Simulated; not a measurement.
# Is Ti (Im-3m) a stable metal?

Question: is the lattice of Ti (Im-3m) stable, and if so, what are its coupling constant and resistivity?

Calculated with an electronic-structure code; DFT PBEsol, scalar-relativistic, plane waves, PAW.

This is a report of a sequence of runs, with most program output left out.

This is not the structure that Ti takes at ambient pressure and room temperature (hexagonal, No. 194); it is a model or a phase of other conditions.

## (1) The starting structure

It takes space group Im-3m (No. 229, cubic). The conventional cell has a = 3.282 Å, b = 3.282 Å, c = 3.282 Å, α = 90.00°, β = 90.00°, γ = 90.00°. Nearest to Ti lie 8 Ti at 2.84 Å.

## (2) Relaxing cell and atoms

Lattice constant and positions set the bands and the force constants, so the cell is relaxed first.

The input, input.yaml:

```yaml
crystal:
  lattice:
    - [-1.641, 1.641, 1.641]
    - [1.641, -1.641, 1.641]
    - [1.641, 1.641, -1.641]
  atoms:
    - { symbol: Ti, position: [0.0, 0.0, 0.0] }
kpoints:
  mp_grid: { grid: [12, 12, 12] }
hamiltonian:
  xc: pbesol
scf:
  occupations: { method: gaussian, width: 0.1 }
output:
  forces: true
  stress: true
  eigenvalues: true
  write_density: true
  write_potential: true
  elf: true
  volumetric_format: npy
relax:
  adjacent_minimum: "off"
  f_tol: 0.005
  max_steps: 80
  cell: { stress_tol: 0.05 }
```

Command:

```sh
> dft run input.yaml --threads 4 --pin off --max-ram 10240MiB --backend cpu --events-out ev --progress --plain --runs-dir out
```

The job ended after 2 s (4 threads of Arm Neoverse V1, shared host; peak memory 0.29 GiB; 6.4 s of CPU time).

The steps of the relaxation:

```csv
step,energy less that of the first step (eV),largest force component (eV/Å),pressure (GPa),volume (Å³)
1,0.0000,0.0000,-6.89,17.68
2,-0.0038,0.0000,7.86,15.53
3,-0.0264,0.0000,-0.67,16.60
4,-0.0266,0.0000,-0.05,16.51
5,-0.0267,0.0000,0.00,16.51
6*,-0.0266,0.0000,0.01,16.51
```

Relaxation steps marked * repeat the geometry before them on a plane-wave basis chosen anew for their cell, so energy and pressure can jump there.

```csv
"conventional cell, symmetrised",before,after,change
a (Å),3.282,3.208,-2.3 %
b (Å),3.282,3.208,-2.3 %
c (Å),3.282,3.208,-2.3 %
volume (Å³/atom),17.68,16.51,-6.6 %
```

Final coordinates:

```xyz
1
Lattice="-1.6040 1.6040 1.6040 1.6040 -1.6040 1.6040 1.6040 1.6040 -1.6040" Properties=species:S:1:pos:R:3 pbc="T T T"
Ti    0.0000    0.0000    0.0000
```

This step gave:

```
pressure          : 0.008898 GPa
volume per atom   : 16.51 Å³
metallic on mesh  : yes
gap on the k-mesh : 0 eV
```

Electrostatic potential energy in the ac plane of the conventional cell at fractional y = 0.000, with atoms of Ti within 0.2 Å of it. With pseudopotentials it is smooth inside the atoms' cores, unlike the true potential.

Ten even steps from '_' (-24 eV) to '@' (16 eV), each cell a mean:
```
______--**%%@@@@@@%%++::____
____::==##@@@@@@@@%%**--..__
::--==##%%@@@@@@@@@@%%**==--
****##%%@@@@@@@@@@@@@@%%##**
%%@@@@@@@@@@@@@@@@@@@@@@@@@@
@@@@@@@@@@@@@@@@@@@@@@@@@@@@
@@@@@@@@@@@@@@@@@@@@@@@@@@@@
@@@@@@@@@@@@@@@@@@@@@@@@@@@@
####%%@@@@@@@@@@@@@@@@@@%%##
--==++##%%@@@@@@@@@@%%##++==
__..--++%%@@@@@@@@@@##==::..
____..--**@@@@@@@@%%**::____
______::**%%@@@@@@%%++::____
```
Columns run along a (3.2 Å; values clipped at the 3rd and 97th percentile), rows up along c (3.2 Å), edges of the conventional cell, whose origin can differ from the input's. Atoms in or near the plane, at fractional coordinates: Ti at (0.00, 0.00).

Valence density in the ac plane of the conventional cell at fractional y = 0.000, with atoms of Ti within 0.2 Å of it. It is the smooth field of the valence electrons, not physical close to the nuclei.

Values in e/Å³, 13 rows by 14 columns, each cell a mean:
```
 9  8  5  2  0  0  0  0  0  0  1  2  6  8
 6  5  3  1  0  0  0  0  0  0  0  1  3  5
 2  2  1  0  0  0  0  0  0  0  0  0  1  2
 1  0  0  0  0  0  0  0  0  0  0  0  0  0
 0  0  0  0  0  0  0  0  0  0  0  0  0  0
 0  0  0  0  0  0  0  0  0  0  0  0  0  0
 0  0  0  0  0  0  0  0  0  0  0  0  0  0
 0  0  0  0  0  0  0  0  0  0  0  0  0  0
 0  0  0  0  0  0  0  0  0  0  0  0  0  0
 1  1  1  0  0  0  0  0  0  0  0  0  1  1
 4  4  2  1  0  0  0  0  0  0  0  1  2  4
 9  7  4  1  0  0  0  0  0  0  1  2  5  8
10  9  5  2  1  0  0  0  0  0  1  3  7  9
```
Columns run along a (3.2 Å), rows up along c (3.2 Å), edges of the conventional cell, whose origin can differ from the input's. Atoms in or near the plane, at fractional coordinates: Ti at (0.00, 0.00).

ELF in the ac plane of the conventional cell at fractional y = 0.000, with atoms of Ti within 0.2 Å of it. It is the smooth field of the valence electrons, not physical close to the nuclei.

Ten even steps from '0' (0.07) to '9' (0.59), each cell a mean:
```
36972257413895
89952368622699
87422589741257
22224789863222
22357888887532
56789877889876
67899877789987
33568888887643
11135789874211
65312689742245
99731478632489
47962257523796
04972257413982
```
Columns run along a (3.2 Å), rows up along c (3.2 Å), edges of the conventional cell, whose origin can differ from the input's. Atoms in or near the plane, at fractional coordinates: Ti at (0.00, 0.00).

The largest force is now zero by symmetry and the largest stress component 0.0089 GPa, small enough for phonons.

## (3) Phonons by linear response: q 2×2×2, k 8×8×8

Couplings are defined for a stable lattice alone, so phonons come first.

The input, input.yaml:

```yaml
crystal:
  lattice:
    - [-1.6039864374, 1.6039864374, 1.6039864374]
    - [1.6039864374, -1.6039864374, 1.6039864374]
    - [1.6039864374, 1.6039864374, -1.6039864374]
  atoms:
    - { symbol: Ti, position: [0.0, 0.0, 0.0] }
kpoints:
  mp_grid: { grid: [8, 8, 8] }
hamiltonian:
  xc: pbesol
scf:
  occupations: { method: methfessel_paxton, width: 0.2 }
output:
  eigenvalues: true
phonons:
  method: dfpt
  qmesh: [2, 2, 2]
  temperatures: { t_max: 1000, t_step: 50 }
  qpath:
    path:
      - [[0.0, 0.0, 0.0], [0.5, -0.5, 0.5], [0.0, 0.0, 0.5], [0.0, 0.0, 0.0], [0.25, 0.25, 0.25], [0.5, -0.5, 0.5]]
      - [[0.25, 0.25, 0.25], [0.0, 0.0, 0.5]]
    npoints: 10
```

Wall time 2.4 s (4 threads); peak memory 0.41 GiB; 7.5 s of CPU time.

Numbers from this step:

| Item | Value |
| --- | --- |
| share of imaginary modes in the plain interpolation between solved wavevectors | 0.2847 |
| highest frequency, solved or plainly interpolated | 201.5 cm⁻¹ |

Solved on the 2×2×2 mesh alone; all other wavevectors are interpolated. The phonon branches at the labelled points (cm⁻¹):

```csv
point,branch 1,branch 2,branch 3
Γ,0,0,0
halfway,-52,153,153
H,202,202,202
halfway,87,183,183
N,-159,162,163
halfway,-113,115,115
Γ,0,0,0
halfway,-66,-66,152
P,60,60,60
halfway,29,168,168
H,202,202,202
jump to P,60,60,60
halfway,-128,123,142
N,-159,162,163
```

Lowest modes at the softest wavevector of the mesh. Modes at q = (0.000, 0.500, 0.500) (negative means imaginary):

```csv
mode,frequency (cm⁻¹)
1,-159.4
2,162.0
3,163.1
```

Displacements in mode 1 (-159.4 cm⁻¹), the largest set to 1, in the home cell:
```
Ti1 0.00 1.00 1.00
```

Displacements in mode 2 (162.0 cm⁻¹), the largest set to 1, in the home cell:
```
Ti1  0.00  1.00 -1.00
```

Among the solved wavevectors the lowest mode, translations apart, is -159 cm⁻¹, imaginary.

## (4) Phonons: q 3×3×3, k 9×9×9

An imaginary mode on so few k-points may come from the sampling, so the phonons are repeated with another q and k mesh.

input.yaml, as its differences from that of step 3:

```diff
@@ -8,3 +8,3 @@
 kpoints:
-  mp_grid: { grid: [8, 8, 8] }
+  mp_grid: { grid: [9, 9, 9] }
 hamiltonian:
@@ -17,3 +17,3 @@
   method: dfpt
-  qmesh: [2, 2, 2]
+  qmesh: [3, 3, 3]
   temperatures: { t_max: 1000, t_step: 50 }
```

Run time: 6.9 s. Hardware: 4 threads; peak memory 0.46 GiB.

This step gave:

| Quantity | Value |
| --- | --- |
| share of imaginary modes in the plain interpolation between solved wavevectors | 0.298 |
| highest frequency, solved or plainly interpolated | 224.5 cm⁻¹ |

Solved on the 3×3×3 mesh alone; all other wavevectors are interpolated. Phonon branches along the path, in cm⁻¹:

```csv
point,branch 1,branch 2,branch 3
Γ,0,0,0
halfway,116,164,164
H,224,224,224
halfway,162,188,188
N,-136,107,179
halfway,-123,100,162
Γ,0,0,0
halfway,-116,-116,194
P,-132,-132,-132
halfway,141,149,149
H,224,224,224
jump to P,-132,-132,-132
halfway,-152,-55,112
N,-136,107,179
```

Lowest modes at the softest wavevector of the mesh. Modes at q = (0.000, -0.333, 0.000) (negative means imaginary):

```csv
mode,frequency (cm⁻¹)
1,-135.2
2,108.8
3,178.2
```

Displacements in mode 1 (-135.2 cm⁻¹), the largest set to 1, in the home cell:
```
Ti1  1.00  0.00 -1.00
```

Displacements in mode 3 (178.2 cm⁻¹), the largest set to 1, in the home cell:
```
Ti1 1.00 0.00 1.00
```

Phonopy on the run's constants, 21x21x21 mesh, Gaussian sigma 2.9 cm⁻¹. Modes, Ti against wavenumber; read off at these points:

```csv
wavenumber (cm⁻¹),"modes, Ti (1/cm⁻¹/cell)"
-160.0,1.4e-4
-150.0,0.00635
-140.0,0.0108
-133.2,0.0126
-130.0,0.0116
-120.0,0.00869
-112.8,0.0115
-110.0,0.00925
-100.0,0.00908
-90.0,0.00509
-80.0,0.00613
-70.0,0.00517
-60.0,0.00396
-50.0,0.00382
-40.0,0.00357
-30.0,0.00208
-20.0,0.00204
-10.0,4.9e-4
0.0,1.4e-4
10.0,4.5e-4
20.0,0.00146
30.0,0.00211
40.0,0.00429
50.0,0.00282
60.0,0.00619
70.0,0.00465
80.0,0.00878
90.0,0.00801
100.0,0.00975
110.0,0.0106
120.0,0.00926
130.0,0.0118
133.8,0.0131
140.0,0.00785
150.0,0.0122
160.0,0.0143
170.0,0.0204
180.0,0.0395
190.0,0.0162
200.0,0.00784
210.0,0.00594
220.0,0.00327
230.0,6.7e-5
240.0,0
```

Among the solved wavevectors the lowest mode, translations apart, is -135 cm⁻¹, imaginary.

## (5) Summary of results

- phonon run of the rows without a label of their own: PBEsol, q 3×3×3, k 9×9×9
- softest mode on the q mesh: -135 cm⁻¹ at q = (0, -0.333, 0)
- highest frequency, solved or plainly interpolated: 224 cm⁻¹

What this shows: The lattice is dynamically unstable at this level: a mode at q = (0, -0.333, 0) is imaginary, 135i cm⁻¹, so no harmonic coupling constant or resistivity is defined for this structure. These meshes are coarse, and single modes of a metal can move by tens of cm⁻¹ with the k mesh. The coarser mesh found an imaginary mode at another wavevector, which this mesh lacks. The phase is known from measured structures, so on meshes this coarse the instability is likely an artefact, or the phase is held by temperature or order that this cell lacks.

[Logs are printed without paths, hosts, clocks, repeated set-up lines and the standing remarks that a program may print on its own settings, such as how far it seeks lower states.]

[Hosts, paths, dates, database ids (printed as entryN), source tags and the programs' standing remarks are cut or masked in the printed files.]
